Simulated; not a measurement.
**Li_Mg in LiMgVO4 (Cmcm): charge-transition levels and formation energies**

Charge states of Li_Mg in LiMgVO4 (Cmcm), set against the band edges. Model: a cell of 56 host atoms with 1 Mg taken out and 1 Li put in.

Calculated with an electronic-structure code; place-levels on PBEsol runs: charge-transition levels and formation energies with image-charge correction and potential alignment at the atomic sites.

## 1. Starting point

The cell holds 56 atoms: 9 Li, 7 Mg, 8 V and 32 O. Its edges and angles: a = 10.594 Å, b = 8.385 Å, c = 10.248 Å, α = 68.5°, β = 47.4°, γ = 64.1°. It derives from LiMgVO4 (space group Cmcm). Nearest the centre at fractional (0.250, 0.750, 0.750): Li14 at 0.00 Å, O26 at 2.08 Å, O42 at 2.08 Å, O34 at 2.12 Å, O52 at 2.12 Å, O48 at 2.12 Å, O30 at 2.12 Å, Mg9 at 3.11 Å.

Known beforehand: the electronic dielectric constant, (3.63, 3.69, 3.60), and the static one, (12.15, 8.58, 7.38), from a response run on this crystal (DFPT, PBEsol) at that run's own cell.

The cell's shortest repeat is 8.4 Å.

## 2. What was run first

A transition level is the Fermi level at which two charge states cost the same, so each charge needs its own total energy, at its own relaxed structure.

Random displacements of about 0.05 Å break the site symmetry at the start, so that the relaxation can reach a distorted minimum if there is one. Forces are taken at one point at (¼, ¼, ¼). The cell holds 1 electron more than the neutral one, with a uniform background that keeps it neutral on the whole.

The sampling was tested on the host first: at the k-points planned (1x1x1 shifted 0.25 0.25 0.25) its energy lies 0.001 eV an atom from the dense-mesh value, under the bound of 0.02 eV set for this test; that bounds the host's error, not the defect's.

One state's input; the others differ in charge, spin, start and seed, and in occupations where the table says so.

qm1.relax/input.yaml reads:

```yaml
crystal:
  lattice:
    - [0.0, 8.5717248, 6.22503206]
    - [5.61714234, 0.0, 6.22503206]
    - [5.61714234, 8.5717248, 0.0]
  atoms:
    - { symbol: Li, position: [0.4561773, 0.2938227, 0.2061773] }
    - { symbol: Li, position: [0.4561773, 0.2938227, 0.7061773] }
    - { symbol: Li, position: [0.9561773, 0.7938227, 0.2061773] }
    - { symbol: Li, position: [0.9561773, 0.7938227, 0.7061773] }
[... 2 atom lines left out ...]
    - { symbol: Li, position: [0.5438227, 0.7061773, 0.2938227] }
    - { symbol: Li, position: [0.5438227, 0.7061773, 0.7938227] }
    - { symbol: Mg, position: [0.0, 0.5, 0.0] }
[... 2 atom lines left out ...]
    - { symbol: Mg, position: [0.5, 0.0, 0.5] }
[... 1 atom line left out ...]
    - { symbol: Li, position: [0.25, 0.75, 0.75] }
[... 2 atom lines left out ...]
    - { symbol: V, position: [0.30234376, 0.44765624, 0.05234376] }
    - { symbol: V, position: [0.30234376, 0.44765624, 0.55234376] }
    - { symbol: V, position: [0.80234376, 0.94765624, 0.05234376] }
[... 1 atom line left out ...]
    - { symbol: V, position: [0.19765624, 0.05234376, 0.44765624] }
    - { symbol: V, position: [0.19765624, 0.05234376, 0.94765624] }
    - { symbol: V, position: [0.69765624, 0.55234376, 0.44765624] }
[... 2 atom lines left out ...]
    - { symbol: O, position: [0.35567399, 0.61446977, 0.88553023] }
[... 3 atom lines left out ...]
    - { symbol: O, position: [0.25754378, 0.99245622, 0.76235582] }
[... 3 atom lines left out ...]
    - { symbol: O, position: [0.24245622, 0.50754378, 0.73764418] }
[... 7 atom lines left out ...]
    - { symbol: O, position: [0.14432601, 0.88553023, 0.61446977] }
[... 5 atom lines left out ...]
    - { symbol: O, position: [0.98764418, 0.76235582, 0.99245622] }
[... 3 atom lines left out ...]
    - { symbol: O, position: [0.51235582, 0.73764418, 0.50754378] }
[... 3 atom lines left out ...]
    - { symbol: O, position: [0.63553023, 0.89432601, 0.60567399] }
  host:
    repeats: [1, 1, 1]
    atoms:
      - { symbol: Li, position: [0.4561773, 0.2938227, 0.2061773] }
      - { symbol: Li, position: [0.4561773, 0.2938227, 0.7061773] }
      # ... 54 more atoms of the perfect host
total_charge: -1
basis:
  ecutwfc: 420
  xc_grid: 2
hamiltonian:
  xc: pbesol
kpoints:
  mp_grid: { grid: [1, 1, 1], shift: [0.25, 0.25, 0.25] }
scf:
  occupations: { method: fixed }
  max_iter: 80
output:
  forces: true
  charged_corrections:
    epsilon: [3.63, 3.69, 3.6]
    static_epsilon: [12.15, 8.58, 7.38]
    defect_position: [0.25, 0.75, 0.75]
relax:
  f_tol: 0.02
  max_steps: 80
  random_displacement: { amplitude: 0.05, seed: 6810 }
checkpoint:
  write: "../qm1.relax.run"
  compress: false
  write_wavefunctions: true
  write_every: 100000
```

Started as:

```bash
> dft run input.yaml --threads 4 --pin off --max-ram 7536MiB --backend cpu --events-out ev --progress --plain --runs-dir out
```

The relaxed structure is kept and the sampling changed to a 2×2×2 shifted mesh.

The run of this state that the levels use, under PBEsol:

qm1.point/input.yaml reads:

```yaml
crystal:
  checkpoint: "../qm1.relax.run"
  host: checkpoint
total_charge: -1
basis:
  ecutwfc: 420
  xc_grid: 2
hamiltonian:
  xc: pbesol
kpoints:
  mp_grid: { grid: [2, 2, 2], shift: [0.5, 0.5, 0.5] }
scf:
  occupations: { method: fermi_dirac, width: 0.01 }
  max_iter: 80
output:
  forces: true
  eigenvalues: true
  charged_corrections:
    epsilon: [3.63, 3.69, 3.6]
    static_epsilon: [12.15, 8.58, 7.38]
    defect_position: [0.25, 0.75, 0.75]
  eigenstates: { localisation: true }
  populations: true
  band_densities: [{ bands: [v1, v1] }, { bands: [c1, c1] }]
  write_density: true
  write_potential: true
  volumetric_format: npy
checkpoint:
  read: "../qm1.relax.run"
  write: "../qm1.point.run"
  compress: false
  write_wavefunctions: false
  write_every: 100000
```

Relaxations under PBEsol at one point at (¼, ¼, ¼); times on 4 threads of Arm Neoverse V1, shared host:

| charge | moment (μB) | occupations | outcome | steps | largest displacement against the far atoms (Å) | time |
| --- | --- | --- | --- | --- | --- | --- |
| −1 | 0 | fixed | converged | 5 | 0.07 | 43 s |
| 0 | 1 | fixed | converged | 7 | 0.08 | 2.2 min |

Single points under PBEsol at a 2×2×2 shifted mesh; times on 4 threads of Arm Neoverse V1, shared host:

| charge | moment (μB) | occupations | outcome | time |
| --- | --- | --- | --- | --- |
| −1 | 0 | fermi-dirac | converged | 47 s |
| 0 | 1 | fermi-dirac | converged | 2.7 min |

Distances (Å) from Li14 to the nearest atoms after relaxation with PBEsol:

| charge | moment (μB) | 1. | 2. | 3. | 4. | 5. | 6. |
| --- | --- | --- | --- | --- | --- | --- | --- |
| −1 | 0 | O 2.11 | O 2.11 | O 2.19 | O 2.19 | O 2.20 | O 2.20 |
| 0 | 1 | O 2.11 | O 2.11 | O 2.20 | O 2.20 | O 2.20 | O 2.20 |

## 3. place-levels, PBEsol

A charged cell interacts with its images and the background, and its potential has another zero than the host's. place-levels removes the first by a point-charge model, screened by the static dielectric constant since the ions have relaxed around the charge, and the second by comparing potentials at atoms far from the defect.

The host is a run of the defect-free crystal in the same cutoffs, grids and k-points, so that basis and sampling errors cancel in part in the differences. Its band edges come from a run of the primitive cell that searches the zone for them. The host is run in a cell of 28 atoms on a matching mesh. Chemical potentials are energies per atom of Mg (hcp) and Li (bcc), run with the same functional and cutoff.

levels.point.yaml reads:

```yaml
host:
  run: host.point.run
  levels_from: { run: edges.point.run }
states: [qm1.point.run, q0_M1.point.run]
geometry_from:
  qm1.point.run: qm1.relax.run
  q0_M1.point.run: q0_M1.relax.run
  host.point.run: host.relax.run
chemical_potentials:
  Mg:
    energy: -1912.053531
    dataset: "<sha256 of the dataset>"
  Li:
    energy: -202.99658
    dataset: "<sha256 of the dataset>"
epsilon: [3.63, 3.69, 3.6]
static_epsilon: [12.15, 8.58, 7.38]
vertical:
  - { from: qm1.point.run, to: qm1.point_neutral.run }
```

Started as:

```bash
> dft place-levels levels.point.yaml -- --threads 4 --pin off --max-ram 7536MiB
```

Numbers of over 12 decimals in the logs are rounded to 6 here.

The log of the run:

```text
[... repeated set-up lines and file paths are left out, and long positions are rounded to six places ...]
(0/-1) 0.067 eV above the valence edge, 3.347 eV under the conduction edge
formation energy of charge 0: +3.918 eV with the Fermi level at the valence edge
formation energy of charge -1: +3.985 eV with the Fermi level at the valence edge
vertical -1 to 0: no energy, since no alignment is typed
  the change from vertical[0].from (qm1.point.run) to vertical[0].to (qm1.point_neutral.run): by its potential at epsilon [3.63, 3.69, 3.6] it is spread over the cell along a vector, with an rms radius of about 5.8 Å (2.7 3.6 3.6 Å across the planes of the [...]
  edges by pbesol of host.levels_from (edges.point.run), its mesh sampled to repeats of 30.74 Å (the valence edge +0.114 eV and the conduction edge -0.045 eV from those of the host's own run), gap 3.414 eV; the host is sampled to repeats of 16.77 Å
  the defect's cells are sampled to repeats of 16.77 Å, like sampling
  charge 0: +0.000 eV for its dipole among its images, +0.000 omitted
  states[1] (q0_M1.point.run): levels filled in part (TS 0.005 eV): its energy is of no whole electron's
  charge -1: -56293.0178 eV with its correction of +0.375 eV, at epsilon [12.15, 8.58, 7.38], aligned at sites: -0.1080 eV, mean over 27 atomic sites at or beyond 4.19 Å from the defect at [0.2500, 0.7500, 0.7500], with +0.023367 for the charge's moments and [...]
  of states[1] (q0_M1.point.run): its alignment with the host at atomic sites is doubtful: the mean over the far sites moves by +0.0545 eV from their farther parts to their nearer, more than 0.05 eV. [...]
  of states[0] (qm1.point.run): it parts from the run at its places by a charge that spreads by about 3.6 Å along one vector (1.3 Å or more is wide), by its potential at epsilon [3.63, 3.69, 3.6], taken for that of held ions (one typed too small widens it), [...]
  of vertical[0].from (qm1.point.run): it parts from the run at its places by a charge that spreads by about 3.6 Å along one vector (1.3 Å or more is wide), by its potential at epsilon [3.63, 3.69, 3.6], taken for that of held ions (one typed too small widens [...]
  vertical[0].to (qm1.point_neutral.run): levels filled in part (TS 0.007 eV): its energy is of no whole electron's
  of vertical[0].to (qm1.point_neutral.run): seeded_moment_not_kept
```

Wall time 0.23 s (4 threads of Arm Neoverse V1, shared host).

Under PBEsol the gap is 3.41 eV, (0/−1) 0.07 eV.

Levels between the charges placed, in eV above the valence top:

|  | gap (eV) | (0/−1) |
| --- | --- | --- |
| PBEsol | 3.41 | 0.07 |

Corrections by state:

| charge | moment (μB) | image terms and alignment (eV) | band filling (eV) | ε used | over the lowest of its charge, as the program ranks them, band filling apart (eV) |
| --- | --- | --- | --- | --- | --- |
| 0 | 1.0 | 0.000 | - | - | 0.000 |
| −1 | 0.0 | 0.375 | - | principal values (7.38, 8.58, 12.15) | 0.000 |

The charged structures listed were also run neutral, and place-levels reads from each pair, by the potential or the spins, how wide the charge is by which they differ; that can be the carrier of either run.

| charge | rms radius (Å) | spread where it is widest against the cell (Å) | wide from (Å) | reading |
| --- | --- | --- | --- | --- |
| −1 | 5.8 | 3.62 | 1.30 | wide |

The neutral runs of these pairs need not share the spin of the lowest neutral state, and very wide values only mean spread over the cell.

From the program's caveats on the states, each cut to its opening words:

- charge 0 (1 μB): its alignment with the host at atomic sites is doubtful: the mean over the far sites moves by +0.0545 eV from their farther parts to their nearer, more than [...]
- charge −1: it parts from the run at its places by a charge that spreads by about 3.6 Å along one vector (1.3 Å or more is wide), by its potential at epsilon [3.63, 3.69, [...]
- charge −1: its alignment with the host at atomic sites is doubtful: the mean over the far sites moves by +0.0788 eV from their farther parts to their nearer, more than [...]

Chemical potentials of the elements' reference phases, run alike. Formation energy by charge state (elemental references; gap 3.41 eV):

| charge | at valence top (eV) | at conduction bottom (eV) | correction included (eV) |
| --- | --- | --- | --- |
| 0 | 3.92 | 3.92 | 0.00 |
| −1 | 3.98 | 0.57 | 0.37 |

(Fermi level (eV), lowest formation energy (eV)): (0.00, 3.92), (0.31, 3.67), (0.62, 3.36), (0.93, 3.05), (1.24, 2.74), (1.55, 2.43), (1.86, 2.12), (2.17, 1.81), (2.48, 1.50), (2.79, 1.19), (3.10, 0.88), (3.41, 0.57)

## 4. The same at the relaxations' own k-points

The relaxations' own energies give the levels at their sampling, for comparison.

levels.relax_mesh.yaml reads:

```yaml
host:
  run: host.relax.run
  levels_from: { run: edges.relax.run }
states: [qm1.relax.run, q0_M1.relax.run]
chemical_potentials:
  Mg:
    energy: -1912.053531
    dataset: "<sha256 of the dataset>"
  Li:
    energy: -202.99658
    dataset: "<sha256 of the dataset>"
```

Started as:

```bash
> dft place-levels levels.relax_mesh.yaml -- --threads 4 --pin off --max-ram 7536MiB
```

The log of the run:

```text
(0/-1) 0.148 eV above the valence edge, 3.266 eV under the conduction edge
formation energy of charge 0: +3.829 eV with the Fermi level at the valence edge
formation energy of charge -1: +3.977 eV with the Fermi level at the valence edge
  edges by pbesol of host.levels_from (edges.relax.run), its mesh sampled to repeats of 30.74 Å (the valence edge +0.112 eV and the conduction edge -0.045 eV from those of the host's own run), gap 3.414 eV; the host is sampled to repeats of 8.38 Å
[... the lines on each state left out ...]
```

The job ended after 0.11 s (4 threads).

Levels between neighbouring charges, in eV above the valence top:

|  | gap (eV) | (0/−1) |
| --- | --- | --- |
| one point at (¼, ¼, ¼) | 3.41 | 0.15 |
| a 2×2×2 shifted mesh | 3.41 | 0.07 |

Going from one point at (¼, ¼, ¼) to a 2×2×2 shifted mesh moves the levels that carry no band-filling term by up to 0.08 eV and formation energies against the elements by up to 0.09 eV.

## 5. Levels against the band edges, r2SCAN

r2SCAN on the same structure is run to see how far the result rests on the functional, though not on the errors that semilocal functionals share; the sampling changes too, to one point at (¼, ¼, ¼), so differences hold both changes.

qm1.r2scan/input.yaml reads:

```yaml
crystal:
  checkpoint: "../qm1.relax.run"
  host: checkpoint
total_charge: -1
basis:
  ecutwfc: 500
  xc_grid: 2
hamiltonian:
  xc: r2scan
kpoints:
  mp_grid: { grid: [1, 1, 1], shift: [0.25, 0.25, 0.25] }
scf:
  occupations: { method: fermi_dirac, width: 0.01 }
  max_iter: 80
output:
  forces: true
  eigenvalues: true
  charged_corrections:
    epsilon: [3.63, 3.69, 3.6]
    static_epsilon: [12.15, 8.58, 7.38]
    defect_position: [0.25, 0.75, 0.75]
checkpoint:
  write: "../qm1.r2scan.run"
  compress: false
  write_wavefunctions: false
  write_every: 100000
```

The job ended after 23 s (4 threads; peak memory 1.6 GiB).

levels.r2scan.yaml reads:

```yaml
host:
  run: host.r2scan.run
  levels_from: { run: edges.r2scan.run }
states: [qm1.r2scan.run, q0_M1.r2scan.run]
geometry_from:
  qm1.r2scan.run: qm1.relax.run
  q0_M1.r2scan.run: q0_M1.relax.run
  host.r2scan.run: host.relax.run
chemical_potentials:
  Mg:
    energy: -1926.408907
    dataset: "<sha256 of the dataset>"
  Li:
    energy: -205.1324
    dataset: "<sha256 of the dataset>"
```

Started as:

```bash
> dft place-levels levels.r2scan.yaml -- --threads 4 --pin off --max-ram 7536MiB
```

The log of the run:

```text
(0/-1) 0.187 eV above the valence edge, 3.594 eV under the conduction edge
formation energy of charge 0: +4.241 eV with the Fermi level at the valence edge
formation energy of charge -1: +4.428 eV with the Fermi level at the valence edge
  edges by r2scan of host.levels_from (edges.r2scan.run), its mesh sampled to repeats of 30.74 Å (the valence edge +0.112 eV and the conduction edge -0.043 eV from those of the host's own run), gap 3.782 eV; the host is sampled to repeats of 8.38 Å
[... the lines on each state left out ...]
```

Wall time 0.2 s (4 threads).

Under r2SCAN the gap is 3.78 eV, (0/−1) 0.19 eV.

## 6. Cost and result

Levels between neighbouring charges, in eV above each run's own valence top:

|  | gap (eV) | (0/−1) | CPU time a state at this stage (restarts are quicker than cold starts) |
| --- | --- | --- | --- |
| PBEsol, 2×2×2 shifted mesh | 3.41 | 0.07 | 6.6 min |
| r2SCAN on PBEsol structures, (¼, ¼, ¼) | 3.78 | 0.19 | 3.2 min |

## 7. Outcome

```
gap of the host                                                             : 3.41 eV (PBEsol)
level (0/minus 1)                                                           : 0.07 eV above the valence top
lowest of the charges placed, just above the valence top (0.02 eV)          : 0
lowest of the charges placed, just below the conduction bottom (0.02 eV)    : −1
lowest formation energy at mid-gap of the charges run, elemental references : 2.28 eV
```

**Reading.** Of the charges placed (−1 and 0), the lowest changes at 0.07 eV (0/−1) above the valence top, in a gap of 3.41 eV. (0/−1) lies nearer to a band edge than the share of the finite-size correction in it (0.37 eV), and that correction holds for a localised charge alone. (0/−1) lies 0.07 eV from a band edge, less than the doubt on such levels. Charges above 0 and below −1 were not placed, so these runs say nothing of levels that involve them. States placed: 0 at 1 μB; −1 at 0 μB. Other spin states or structures, where not listed, weren't placed. Going from one point at (¼, ¼, ¼) to a 2×2×2 shifted mesh moves the levels that carry no band-filling term by up to 0.08 eV and formation energies against the elements by up to 0.09 eV. The program doubts the alignment of potentials for at least one state, a sign that the cell is small. What this leaves open: the images are only 8.4 Å apart; PBEsol makes the gap too small and tends to spread out bound carriers; where a gas molecule sets a chemical potential or the host's formation energy, its binding is uncorrected; force components of up to 0.10 eV/Å remain in a run at the final settings.

[Logs are printed without paths, hosts, clocks, repeated set-up lines and the standing remarks that a program may print on its own settings, such as how far it seeks lower states.]

[Hosts, paths, dates, database ids (printed as entryN), source tags and the programs' standing remarks are cut or masked in the printed files.]

[Where a table of states has a column of steps, it counts the stored structures, which are thinned; the runs took as many ionic steps or more.]

[A defect's name tells the site on which it was built; relaxed atoms can leave that site.]

[For some hosts the program warned that the k-mesh of the response run may be too coarse for force constants and the static dielectric constant; such warnings are not shown here.]
